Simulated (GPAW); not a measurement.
# The Ag L₃ excitation threshold of KAgF3 (Cmmm) under uniform strain

For each volume the threshold was computed as E(hole, excited electron kept) − E(ground) (GPAW, PBE, 10-atom cell, total energies on 4×4×4 k points, hole spin-paired). The values are raw (the 2p hole is the L₂/L₃ mean, without spin–orbit splitting); only their change is used. The threshold is the spectrum's zero, where absorption may be weak, not the visible edge.

| volume | ln(V/V₀) | threshold (eV) |
| --- | --- | --- |
| V × 0.97 | -0.03046 | 3395.231 |
| V × 1 | +0.00000 | 3395.162 |
| V × 1.03 | +0.02956 | ? |
| V × 1.09 | +0.08618 | 3394.988 |

Q: Fit a straight line in ln(V/V₀), give its slope, and predict the threshold at V × 1.03.

The means of the given rows are x̄ = +0.01857 and Ē = 3395.127 eV. Σ(x − x̄)(E − Ē) = -0.01515 and Σ(x − x̄)² = 0.00732, so the slope is -2.07 eV, and the line passes the given rows within 0.003 eV. At x = +0.02956 it gives 3395.127 + (-2.07) × (+0.01099) = 3395.104 eV. The run gives 3395.099 eV, a miss of +0.005 eV over a total move of -0.243 eV. The slope is the clamped-ion volume deformation potential of the Fermi level against the Ag 2p level, with the hole's relaxation included: the threshold falls by 0.021 eV for 1 % of expansion. The excited electron's band filling changes with volume too and isn't taken out.

Wall times in the study that this comes from, which may hold more runs than are used here (GPAW, PBE, KAgF3, cutoff 500 eV), all on 2 MPI ranks of Arm Neoverse V1, shared host:

| run | atoms | k-mesh | spectrum's k-mesh | empty bands | core hole | wall time |
| --- | --- | --- | --- | --- | --- | --- |
| SCF | 5 | 6×6×6 | – | – | – | 42 s |
| core-level spectrum | 10 | 4×4×4 | 4×4×4 | 99 | XCH | 3.2 min |
| core-level spectrum | 10 | 4×4×4 | 4×4×4 | 96 | XCH | 3.2 min |
| core-level spectrum | 10 | 4×4×4 | 4×4×4 | 102 | XCH | 3.3 min |
| core-level spectrum | 10 | 4×4×4 | 4×4×4 | 107 | XCH | 4.6 min |

[Hosts, paths, dates, database ids (printed as entryN), source tags and the programs' standing remarks are cut or masked in the printed files.]

[Lists of maxima count a maximum above −3 eV only where it reaches 4 % of the highest in the window and stands out from its surroundings by 2 % of it (1.5 % where it reaches 55 %); shoulders and weaker maxima are passed over, and of the rest the first, up to two pre-edge ones and the few strongest are named.]
